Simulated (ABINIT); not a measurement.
# A GW chain in ABINIT: AlN (P6_3mc), part 2 of 3

Wanted: ground state, empty states, screening and self-energy for AlN (P6_3mc).

ABINIT 10.8.3; LDA and many-body steps on it, plane waves. Known limits of the many-body steps: not at the basis limit; coarse k mesh.

So far. Step 2 (Ground state): The gap is direct, at Γ.

The database entry behind the starting cell differs from later determinations by our own check (inner coordinate u about 0.002 short), so it need not match the best structure at ambient conditions.

## 3. Bands along the symmetry lines

Level of this step: DFT, LDA, plane waves, norm-conserving pseudopotentials (ABINIT).

Levels along a band path, at the cheap level, show where the edges lie and whether the meshes to come will hold them.

File run.abi:

```
acell 3*1.0 Angstrom
rprim 
  3.113000000011 -0.000000000003 0.000000000000
  -1.556500000003 2.695937081992 0.000000000000
  0.000000000000 0.000000000000 4.981000000000
ntypat 2
znucl 13 7
natom 4
typat 1 1 2 2
xred 
  0.333333333333 0.666666666667 0.000000000000
  0.666666666667 0.333333333333 0.500000000000
  0.333333333333 0.666666666667 0.380000000000
  0.666666666667 0.333333333333 0.880000000000
pp_dirpath "pseudos"
pseudos "Al.upf, N.upf"
ecut 36
iscf -2
irdden 1
kptopt 0
nkpt 75
kpt 
  0.00000000 0.00000000 0.00000000
  0.06250000 0.00000000 0.00000000
  0.12500000 0.00000000 0.00000000
  0.18750000 0.00000000 0.00000000
  0.25000000 0.00000000 0.00000000
  0.31250000 0.00000000 0.00000000
  0.37500000 0.00000000 0.00000000
  0.43750000 0.00000000 0.00000000
  0.50000000 0.00000000 0.00000000
  0.47916667 0.04166667 0.00000000
  0.45833333 0.08333333 0.00000000
  0.43750000 0.12500000 0.00000000
  0.41666666 0.16666666 0.00000000
  0.39583333 0.20833333 0.00000000
  0.37500000 0.25000000 0.00000000
  0.35416666 0.29166666 0.00000000
  0.33333333 0.33333333 0.00000000
  0.29166666 0.29166666 0.00000000
  0.25000000 0.25000000 0.00000000
  0.20833333 0.20833333 0.00000000
  0.16666666 0.16666666 0.00000000
  0.12500000 0.12500000 0.00000000
  0.08333333 0.08333333 0.00000000
  0.04166667 0.04166667 0.00000000
  0.00000000 0.00000000 0.00000000
  0.00000000 0.00000000 0.06250000
  0.00000000 0.00000000 0.12500000
  0.00000000 0.00000000 0.18750000
  0.00000000 0.00000000 0.25000000
  0.00000000 0.00000000 0.31250000
  0.00000000 0.00000000 0.37500000
  0.00000000 0.00000000 0.43750000
  0.00000000 0.00000000 0.50000000
  0.06250000 0.00000000 0.50000000
  0.12500000 0.00000000 0.50000000
  0.18750000 0.00000000 0.50000000
  0.25000000 0.00000000 0.50000000
  0.31250000 0.00000000 0.50000000
  0.37500000 0.00000000 0.50000000
  0.43750000 0.00000000 0.50000000
  0.50000000 0.00000000 0.50000000
  0.47916667 0.04166667 0.50000000
  0.45833333 0.08333333 0.50000000
  0.43750000 0.12500000 0.50000000
  0.41666666 0.16666666 0.50000000
  0.39583333 0.20833333 0.50000000
  0.37500000 0.25000000 0.50000000
  0.35416666 0.29166666 0.50000000
  0.33333333 0.33333333 0.50000000
  0.29166666 0.29166666 0.50000000
  0.25000000 0.25000000 0.50000000
  0.20833333 0.20833333 0.50000000
  0.16666666 0.16666666 0.50000000
  0.12500000 0.12500000 0.50000000
  0.08333333 0.08333333 0.50000000
  0.04166667 0.04166667 0.50000000
  0.00000000 0.00000000 0.50000000
  0.50000000 0.00000000 0.50000000
  0.50000000 0.00000000 0.43750000
  0.50000000 0.00000000 0.37500000
  0.50000000 0.00000000 0.31250000
  0.50000000 0.00000000 0.25000000
  0.50000000 0.00000000 0.18750000
  0.50000000 0.00000000 0.12500000
  0.50000000 0.00000000 0.06250000
  0.50000000 0.00000000 0.00000000
  0.33333333 0.33333333 0.50000000
  0.33333333 0.33333333 0.43750000
  0.33333333 0.33333333 0.37500000
  0.33333333 0.33333333 0.31250000
  0.33333333 0.33333333 0.25000000
  0.33333333 0.33333333 0.18750000
  0.33333333 0.33333333 0.12500000
  0.33333333 0.33333333 0.06250000
  0.33333333 0.33333333 0.00000000
istwfk *1
nband 15
nbdbuf 2
tolwfr 1e-08
nstep 40
prtwf 0
prtvol 0
indata_prefix "in"
outdata_prefix "out"
tmpdata_prefix "tmp"
```

Run with:

```
> OMP_NUM_THREADS=1 mpirun -n 4 abinit run.abi > log
```

Numbers of over 12 decimals in the logs are rounded to 6 here.

Log:

```text
.Version 10.8.3 of ABINIT. v10.8.2 released Aug 2026.

 Symmetries : space group P6_3 m c (#186); Bravais hP (primitive hexag.)
[... echo of the input left out ...]
== DATASET  1 ==================================================================
-   mpi_nproc: 4, omp_nthreads: 1 (-1 if OMP is not activated)

--- !DatasetInfo
iteration_state: {dtset: 1, }
dimensions: {natom: 4, nkpt: 75, mband: 15, nsppol: 1, nspinor: 1, nspden: 1, mpw: 2937, }
cutoff_energies: {ecut:  36.0, pawecutdg:  -1.0, }
electrons: {nelect:   1.60000000E+01, charge:   0.00000000E+00, occopt:   1.00000000E+00, tsmear:   1.00000000E-02, }

 Real(R)+Recip(G) space primitive vectors, cartesian coordinates (Bohr,Bohr^-1):
 R(1)=  5.8827174  0.0000000  0.0000000  G(1)=  0.1699895  0.0981435  0.0000000
 R(2)= -2.9413587  5.0945827  0.0000000  G(2)=  0.0000000  0.1962869  0.0000000
 R(3)=  0.0000000  0.0000000  9.4127258  G(3)=  0.0000000  0.0000000  0.1062392
 Unit cell volume ucvol=  2.8209931E+02 bohr^3
 Angles (23,13,12)=  9.00000000E+01  9.00000000E+01  1.20000000E+02 degrees

 getcut: wavevector=  0.0000  0.0000  0.0000  ngfft=  32  32  54
         ecut(hartree)=     36.000   => boxcut(ratio)=   2.01398

--- Pseudopotential description ------------------------------------------------
- Al Generated using ONCVPSP code by D. R. Hamann
- 13.00000   3.00000  180309                  znucl, zion, pspdat
12 -1012 2 -1 1854                            pspcod,pspxc,lmax,lloc,mmax
     nproj     2     2     2
  pspatm : epsatm=    0.57439143
         --- l  ekb(1:nproj) -->
             0    5.725870    0.726131
             1    6.190420    0.914022
             2   -4.229503   -0.925599
 pspatm: atomic psp has been read  and splines computed

- N Generated using ONCVPSP code by D. R. Hamann
-  7.00000   5.00000  180309                  znucl, zion, pspdat
12 -1012 1 -1 1058                            pspcod,pspxc,lmax,lloc,mmax
     nproj     2     2     0
  pspatm : epsatm=    5.30777321
         --- l  ekb(1:nproj) -->
[...]
pspatm: atomic psp has been read  and splines computed

--------------------------------------------------------------------------------

================================================================================
 prteigrs : about to open file out_EIG
 Non-SCF case, kpt    1 (  0.00000  0.00000  0.00000), residuals and eigenvalues=
  1.09E-09  3.28E-09  9.57E-09  4.92E-09  8.16E-09  1.60E-09  4.79E-09  6.45E-09
  3.89E-09  3.40E-09  8.64E-09  3.28E-09  9.52E-09  6.81E-06  9.29E-09
 -3.4284E-01 -2.6113E-01 -1.3403E-02  1.7723E-01  1.7723E-01  2.0143E-01
  2.0143E-01  2.0797E-01  3.6434E-01  4.4914E-01  5.9278E-01  6.1208E-01
[...]
Non-SCF case, kpt    2 (  0.06250  0.00000  0.00000), residuals and eigenvalues=
  6.78E-09  7.08E-09  8.43E-09  3.54E-09  1.97E-09  3.34E-09  2.64E-09  7.22E-09
[...]
Non-SCF case, kpt   74 (  0.33333  0.33333  0.06250), residuals and eigenvalues=
[...]
Non-SCF case, kpt   75 (  0.33333  0.33333  0.00000), residuals and eigenvalues=
[...]
-2.4796E-01 -2.4796E-01  3.0344E-02  6.8672E-02  6.8672E-02  1.1837E-01
  1.1986E-01  1.1986E-01  3.8972E-01  5.1159E-01  5.6023E-01  5.6023E-01
[...]
--- !ResultsGS
iteration_state: {dtset: 1, }
comment   : Summary of ground state results
lattice_vectors:
- [  5.8827174,  -0.0000000,   0.0000000, ]
- [ -2.9413587,   5.0945827,   0.0000000, ]
- [  0.0000000,   0.0000000,   9.4127258, ]
lattice_lengths: [   5.88272,    5.88272,    9.41273, ]
lattice_angles: [ 90.000,  90.000, 120.000, ] # degrees, (23, 13, 12)
lattice_volume:   2.8209931E+02
convergence: {deltae:  0.000E+00, res2:  0.000E+00, residm:  9.965E-09, diffor:  0.000E+00, }
etotal    :  -2.56861475E+01
entropy   :   0.00000000E+00
fermie    :   2.07969323E-01
cartesian_stress_tensor: null
pressure_GPa: null
xred      :
- [  3.3333E-01,   6.6667E-01,   1.1102E-16, Al]
- [  6.6667E-01,   3.3333E-01,   5.0000E-01, Al]
- [  3.3333E-01,   6.6667E-01,   3.8000E-01,  N]
- [  6.6667E-01,   3.3333E-01,   8.8000E-01,  N]
cartesian_forces: null
force_length_stats: {min: null, max: null, mean: null, }

 Integrated electronic density in atomic spheres:
 ------------------------------------------------
 Atom  Sphere_radius  Integrated_density
[...]
================================================================================

 ----iterations are completed or convergence reached----

 Mean square residual over all n,k,spin=   47.778E-10; max=  99.653E-10
 reduced coordinates (array xred) for    4 atoms
[...]
0.333333333333      0.666666666667      0.380000000000
       0.666666666667      0.333333333333      0.880000000000

 cartesian coordinates (angstrom) at end:
    1      1.67e-12     1.797291     0.000000
    2      1.556500     0.898646     2.490500
    3      1.67e-12     1.797291     1.892780
    4      1.556500     0.898646     4.383280
 length scales=  1.889726125908  1.889726125908  1.889726125908 bohr
              =  1.000000000000  1.000000000000  1.000000000000 angstroms
 prteigrs : about to open file out_EIG
 Eigenvalues (hartree) for nkpt=  75  k points:
 kpt#   1, nband= 15, wtk=  1.00000, kpt=  0.0000  0.0000  0.0000 (reduced coord)
[...]
kpt#   2, nband= 15, wtk=  1.00000, kpt=  0.0625  0.0000  0.0000 (reduced coord)
[...]
kpt#   3, nband= 15, wtk=  1.00000, kpt=  0.1250  0.0000  0.0000 (reduced coord)
[...]
kpt#  74, nband= 15, wtk=  1.00000, kpt=  0.3333  0.3333  0.0625 (reduced coord)
  -0.24789   -0.24789    0.03094    0.06587    0.06587    0.11704    0.12332    0.12332
   0.39192    0.51133    0.55693    0.55693    0.62711    0.62711    0.68480
 kpt#  75, nband= 15, wtk=  1.00000, kpt=  0.3333  0.3333  0.0000 (reduced coord)
  -0.24796   -0.24796    0.03034    0.06867    0.06867    0.11837    0.11986    0.11986
   0.38972    0.51159    0.56023    0.56023    0.62617    0.62617    0.68488

== END DATASET(S) ==============================================================
================================================================================

 -outvars: echo values of variables after computation  --------
            nband          15
             nkpt          75
          spgroup         186
 [... the other variables as echoed above ...]

 Calculation completed.
```

Wall time 20 s (4 MPI ranks of Arm Neoverse N1, shared host); peak memory 0.29 GiB.

Numbers from this step:

| Property | Result |
| --- | --- |
| gap | 4.255 eV |
| k of the valence top | 0, 0, 0 |
| k of the conduction bottom | 0, 0, 0 |
| least direct gap | 4.255 eV |

The gap is 4.255 eV, as in the run before at this level.

Electronic bands along the path, in eV, zero at the top of the highest filled band; v1 is the highest filled band, c1 the lowest empty one:

```tsv
point	v4	v3	v2	v1	c1	c2	c3	c4
Γ	-0.84	-0.18	-0.18	0.00	4.25	6.56	10.47	11.00
halfway	-2.43	-1.55	-0.44	-0.38	6.16	7.52	7.98	9.89
M	-3.36	-2.08	-1.79	-0.66	5.70	5.72	8.11	10.17
halfway	-3.11	-3.01	-1.88	-1.51	5.42	7.04	8.79	9.96
K	-3.79	-2.44	-2.40	-2.40	4.95	8.26	9.59	9.59
halfway	-3.35	-1.68	-0.87	-0.60	6.80	7.36	8.46	9.00
Γ	-0.84	-0.18	-0.18	0.00	4.25	6.56	10.47	11.00
halfway	-0.74	-0.74	-0.28	-0.28	5.18	6.69	10.14	10.97
A	-0.52	-0.52	-0.52	-0.52	6.43	6.43	10.17	10.17
halfway	-1.60	-1.60	-1.02	-1.02	6.46	6.46	9.37	9.37
L	-1.45	-1.45	-1.36	-1.36	5.23	5.23	9.14	9.14
halfway	-2.75	-2.75	-0.93	-0.93	6.09	6.09	9.10	9.10
H	-3.87	-3.87	-0.79	-0.79	7.33	7.33	7.77	7.77
halfway	-1.82	-1.82	-1.21	-1.21	6.65	6.65	9.36	9.36
A	-0.52	-0.52	-0.52	-0.52	6.43	6.43	10.17	10.17
jump to L	-1.45	-1.45	-1.36	-1.36	5.23	5.23	9.14	9.14
halfway	-2.57	-1.91	-1.20	-0.92	5.00	5.80	9.23	9.35
M	-3.36	-2.08	-1.79	-0.66	5.70	5.72	8.11	10.17
jump to H	-3.87	-3.87	-0.79	-0.79	7.33	7.33	7.77	7.77
halfway	-4.46	-2.94	-1.48	-1.48	5.79	8.12	8.59	8.59
K	-3.79	-2.44	-2.40	-2.40	4.95	8.26	9.59	9.59
```

## 4. Empty states on the mesh, 3×3×2 mesh, 43 bands

The sums over transitions need many empty states on a uniform mesh; this step solves for them.

File run.abi:

```
acell 3*1.0 Angstrom
rprim 
  3.113000000011 -0.000000000003 0.000000000000
  -1.556500000003 2.695937081992 0.000000000000
  0.000000000000 0.000000000000 4.981000000000
ntypat 2
znucl 13 7
natom 4
typat 1 1 2 2
xred 
  0.333333333333 0.666666666667 0.000000000000
  0.666666666667 0.333333333333 0.500000000000
  0.333333333333 0.666666666667 0.380000000000
  0.666666666667 0.333333333333 0.880000000000
pp_dirpath "pseudos"
pseudos "Al.upf, N.upf"
ecut 36
ngkpt 3 3 2
nshiftk 1
shiftk 0 0 0
kptopt 1
chksymbreak 0
iscf -2
irdden 1
istwfk *1
nband 43
nbdbuf 4
tolwfr 1e-09
nstep 60
prtvol 0
indata_prefix "in"
outdata_prefix "out"
tmpdata_prefix "tmp"
```

Log:

```text
.Version 10.8.3 of ABINIT. v10.8.2 released Aug 2026.

 Symmetries : space group P6_3 m c (#186); Bravais hP (primitive hexag.)
[... echo of the input left out ...]
== DATASET  1 ==================================================================
-   mpi_nproc: 4, omp_nthreads: 1 (-1 if OMP is not activated)

--- !DatasetInfo
iteration_state: {dtset: 1, }
dimensions: {natom: 4, nkpt: 6, mband: 43, nsppol: 1, nspinor: 1, nspden: 1, mpw: 2934, }
cutoff_energies: {ecut:  36.0, pawecutdg:  -1.0, }
electrons: {nelect:   1.60000000E+01, charge:   0.00000000E+00, occopt:   1.00000000E+00, tsmear:   1.00000000E-02, }

 Real(R)+Recip(G) space primitive vectors, cartesian coordinates (Bohr,Bohr^-1):
 R(1)=  5.8827174  0.0000000  0.0000000  G(1)=  0.1699895  0.0981435  0.0000000
 R(2)= -2.9413587  5.0945827  0.0000000  G(2)=  0.0000000  0.1962869  0.0000000
 R(3)=  0.0000000  0.0000000  9.4127258  G(3)=  0.0000000  0.0000000  0.1062392
 Unit cell volume ucvol=  2.8209931E+02 bohr^3
 Angles (23,13,12)=  9.00000000E+01  9.00000000E+01  1.20000000E+02 degrees

 getcut: wavevector=  0.0000  0.0000  0.0000  ngfft=  32  32  54
         ecut(hartree)=     36.000   => boxcut(ratio)=   2.01398

--- Pseudopotential description ------------------------------------------------
- Al Generated using ONCVPSP code by D. R. Hamann
- 13.00000   3.00000  180309                  znucl, zion, pspdat
12 -1012 2 -1 1854                            pspcod,pspxc,lmax,lloc,mmax
     nproj     2     2     2
  pspatm : epsatm=    0.57439143
         --- l  ekb(1:nproj) -->
             0    5.725870    0.726131
             1    6.190420    0.914022
             2   -4.229503   -0.925599
 pspatm: atomic psp has been read  and splines computed

- N Generated using ONCVPSP code by D. R. Hamann
-  7.00000   5.00000  180309                  znucl, zion, pspdat
12 -1012 1 -1 1058                            pspcod,pspxc,lmax,lloc,mmax
     nproj     2     2     0
  pspatm : epsatm=    5.30777321
         --- l  ekb(1:nproj) -->
[...]
pspatm: atomic psp has been read  and splines computed

--------------------------------------------------------------------------------

================================================================================
 prteigrs : about to open file out_EIG
 Non-SCF case, kpt    1 (  0.00000  0.00000  0.00000), residuals and eigenvalues=
  6.29E-10  3.48E-10  1.12E-10  1.26E-10  2.41E-10  1.26E-10  2.32E-10  9.62E-11
  1.28E-10  3.32E-10  1.28E-10  6.62E-11  3.92E-10  1.36E-10  9.71E-11  1.44E-10
  4.47E-10  4.73E-10  1.61E-10  2.12E-10  9.14E-10  5.69E-10  7.67E-10  4.87E-10
[...]
-3.4284E-01 -2.6113E-01 -1.3403E-02  1.7723E-01  1.7723E-01  2.0143E-01
  2.0143E-01  2.0797E-01  3.6434E-01  4.4914E-01  5.9278E-01  6.1208E-01
  6.1208E-01  6.8368E-01  6.8472E-01  6.8472E-01  7.3661E-01  7.3661E-01
  7.4691E-01  8.3982E-01  8.3982E-01  9.1501E-01  1.0207E+00  1.0346E+00
  1.0346E+00  1.0887E+00  1.1899E+00  1.1899E+00  1.2839E+00  1.3549E+00
  1.3629E+00  1.3629E+00  1.4645E+00  1.4645E+00  1.5356E+00  1.5356E+00
  1.5768E+00  1.5989E+00  1.6239E+00  1.6239E+00  1.6694E+00  1.7696E+00
  1.8444E+00
 prteigrs : prtvol=0 or 1, do not print more k-points.

--- !ResultsGS
iteration_state: {dtset: 1, }
comment   : Summary of ground state results
lattice_vectors:
- [  5.8827174,  -0.0000000,   0.0000000, ]
- [ -2.9413587,   5.0945827,   0.0000000, ]
- [  0.0000000,   0.0000000,   9.4127258, ]
lattice_lengths: [   5.88272,    5.88272,    9.41273, ]
lattice_angles: [ 90.000,  90.000, 120.000, ] # degrees, (23, 13, 12)
lattice_volume:   2.8209931E+02
convergence: {deltae:  0.000E+00, res2:  0.000E+00, residm:  9.942E-10, diffor:  0.000E+00, }
etotal    :  -2.56861475E+01
entropy   :   0.00000000E+00
fermie    :   2.07969323E-01
cartesian_stress_tensor: null
pressure_GPa: null
xred      :
- [  3.3333E-01,   6.6667E-01,   1.1102E-16, Al]
- [  6.6667E-01,   3.3333E-01,   5.0000E-01, Al]
- [  3.3333E-01,   6.6667E-01,   3.8000E-01,  N]
- [  6.6667E-01,   3.3333E-01,   8.8000E-01,  N]
cartesian_forces: null
force_length_stats: {min: null, max: null, mean: null, }

 Integrated electronic density in atomic spheres:
 ------------------------------------------------
 Atom  Sphere_radius  Integrated_density
[...]
================================================================================

 ----iterations are completed or convergence reached----

 Mean square residual over all n,k,spin=   41.962E-11; max=  99.424E-11
 reduced coordinates (array xred) for    4 atoms
[...]
0.666666666667      0.333333333333      0.880000000000

 cartesian coordinates (angstrom) at end:
    1      1.67e-12     1.797291     0.000000
    2      1.556500     0.898646     2.490500
    3      1.67e-12     1.797291     1.892780
    4      1.556500     0.898646     4.383280
 length scales=  1.889726125908  1.889726125908  1.889726125908 bohr
              =  1.000000000000  1.000000000000  1.000000000000 angstroms
 prteigrs : about to open file out_EIG
 Eigenvalues (hartree) for nkpt=   6  k points:
 kpt#   1, nband= 43, wtk=  0.05556, kpt=  0.0000  0.0000  0.0000 (reduced coord)
[...]
1.03456    1.08873    1.18993    1.18993    1.28390    1.35488    1.36289    1.36289
   1.46450    1.46450    1.53559    1.53559    1.57683    1.59889    1.62390    1.62390
   1.66942    1.76957    1.84440
 prteigrs : prtvol=0 or 1, do not print more k-points.

== END DATASET(S) ==============================================================
================================================================================

 -outvars: echo values of variables after computation  --------
            nband          43
             nkpt           6
          spgroup         186
 [... the other variables as echoed above ...]

 Calculation completed.
```

It took 9.8 s on 4 MPI ranks; peak memory 0.25 GiB; 39 s of CPU time.

This step gave:

```yaml
gap: 4.255 eV
k_of_the_valence_top: 0, 0, 0
k_of_the_conduction_bottom: 0, 0, 0
least_direct_gap: 4.255 eV
k_points_computed: 6
lowest_point_of_the_top_converged_band_above_the_valence_top: 38.43 eV
```

On this mesh the gap is 4.255 eV.

## 5. Screening, 3×3×2 mesh, 39 bands, screening to 108.8 eV

The RPA dielectric matrix is built and inverted for each q.

This step: RPA screening on LDA, plane waves, norm-conserving pseudopotentials.

Edit run.abi of step 4 so:

```diff
@@ -22,10 +22,11 @@
 chksymbreak 0
-iscf -2
-irdden 1
 istwfk *1
-nband 43
-nbdbuf 4
-tolwfr 1e-09
-nstep 60
-prtvol 0
+occopt 1
+irdwfk 1
+optdriver 3
+nband 39
+ecuteps 4
+inclvkb 2
+awtr 1
+symchi 1
 indata_prefix "in"
```

Log:

```text
.Version 10.8.3 of ABINIT. v10.8.2 released Aug 2026.

 Symmetries : space group P6_3 m c (#186); Bravais hP (primitive hexag.)
[... echo of the input left out ...]
== DATASET  1 ==================================================================
-   mpi_nproc: 4, omp_nthreads: 1 (-1 if OMP is not activated)

--- !DatasetInfo
iteration_state: {dtset: 1, }
dimensions: {natom: 4, nkpt: 6, mband: 39, nsppol: 1, nspinor: 1, nspden: 1, mpw: 2934, }
cutoff_energies: {ecut:  36.0, pawecutdg:  -1.0, }
electrons: {nelect:   1.60000000E+01, charge:   0.00000000E+00, occopt:   1.00000000E+00, tsmear:   1.00000000E-02, }

 SCREENING: Calculation of the susceptibility and dielectric matrices

 Based on a program developped by R.W. Godby, V. Olevano, G. Onida, and L. Reining.
 Incorporated in ABINIT by V. Olevano, G.-M. Rignanese, and M. Torrent.
.Using double precision arithmetic ; gwpc =  8

[... cell and pseudopotentials left out ...]
--------------------------------------------------------------------------------

 ==== K-mesh for the wavefunctions ====
 Number of points in the irreducible wedge :     6
[... list of points left out ...]
 Together with 12 symmetry operations and time-reversal symmetry
 yields    18 points in the full Brillouin Zone.

 ==== Q-mesh for the screening function ====
 Number of points in the irreducible wedge :     6
[... list of points left out ...]
 Together with 12 symmetry operations and time-reversal symmetry
 yields    18 points in the full Brillouin Zone.

 setmesh: FFT mesh size selected  =    20x   20x   36
          total number of points  =        14400

 vcoul_init : cutoff-mode = AUXILIARY_FUNCTION
 q-points for optical limit:   1
     1)      0.000010    0.000020    0.000030

- screening: taking advantage of time-reversal symmetry
- Maximum band index for partially occupied states nbvw = 8
- Remaining bands to be divided among processors   nbcw = 31
- Number of bands treated by each node ~7

 Number of electrons calculated from density =   16.0000; Expected =   16.0000
 average of density, n =  0.056718
 r_s =    1.6146
 omega_plasma =   22.9728 [eV]

 calculating chi0 at frequencies [eV] :
  1    0.000000E+00    0.000000E+00
  2    0.000000E+00    2.297283E+01

--------------------------------------------------------------------------------
  q-point number  1        q = ( 0.000000, 0.000000, 0.000000) [r.l.u.]
--------------------------------------------------------------------------------
[... chi0 elements left out ...]
 For q-point:  0.000010 0.000020 0.000030
  dielectric constant =   4.9979
  dielectric constant without local fields =   5.4531

  Average fulfillment of the sum rule on Im[epsilon] for q-point    1 :     51.17  [%]
[... wings left out ...]
  q-point number  2        q = ( 0.333333, 0.000000, 0.000000) [r.l.u.]
--------------------------------------------------------------------------------
[... chi0 elements left out ...]
  Average fulfillment of the sum rule on Im[epsilon] for q-point    2 :     61.76  [%]

 [... 4 further q-points ...]
```

Wall time 5.7 s (4 MPI ranks); peak memory 0.34 GiB.

This step gave:

```yaml
eps_infinity_with_local_fields_on_this_mesh_along_the_program_s_q_direction: 4.998
the_same_without_local_fields: 5.453
plasma_frequency: 22.97 eV
plane_waves_in_the_screening_matrix: 111
```

Local fields lower ε∞ by 8 %. On a Γ-centred mesh this coarse the value itself is usually too large, while a short band sum pulls it down.

[end of part 2 of 3]

[Paths, hosts, dates, memory and timing lines, banners, echoed tables and standing remarks are left out of the program output.]

[Logs are printed without paths, hosts, clocks, repeated set-up lines and the standing remarks that a program may print on its own settings, such as how far it seeks lower states.]

[Runs of the session that timed out or met a known fault of the program may be left out.]

[Hosts, paths, dates, database ids (printed as entryN), source tags and the programs' standing remarks are cut or masked in the printed files.]

[G0W0 gaps are taken among the corrected bands and points alone; a level outside them can change the order at an edge.]

[Where the unnamed code stands beside ABINIT at settings called matched, ABINIT's density can come from a denser mesh and the files from another edition; pairs whose starting gaps differed by over 0.03 eV were left out, so agreement reads better than it is.]
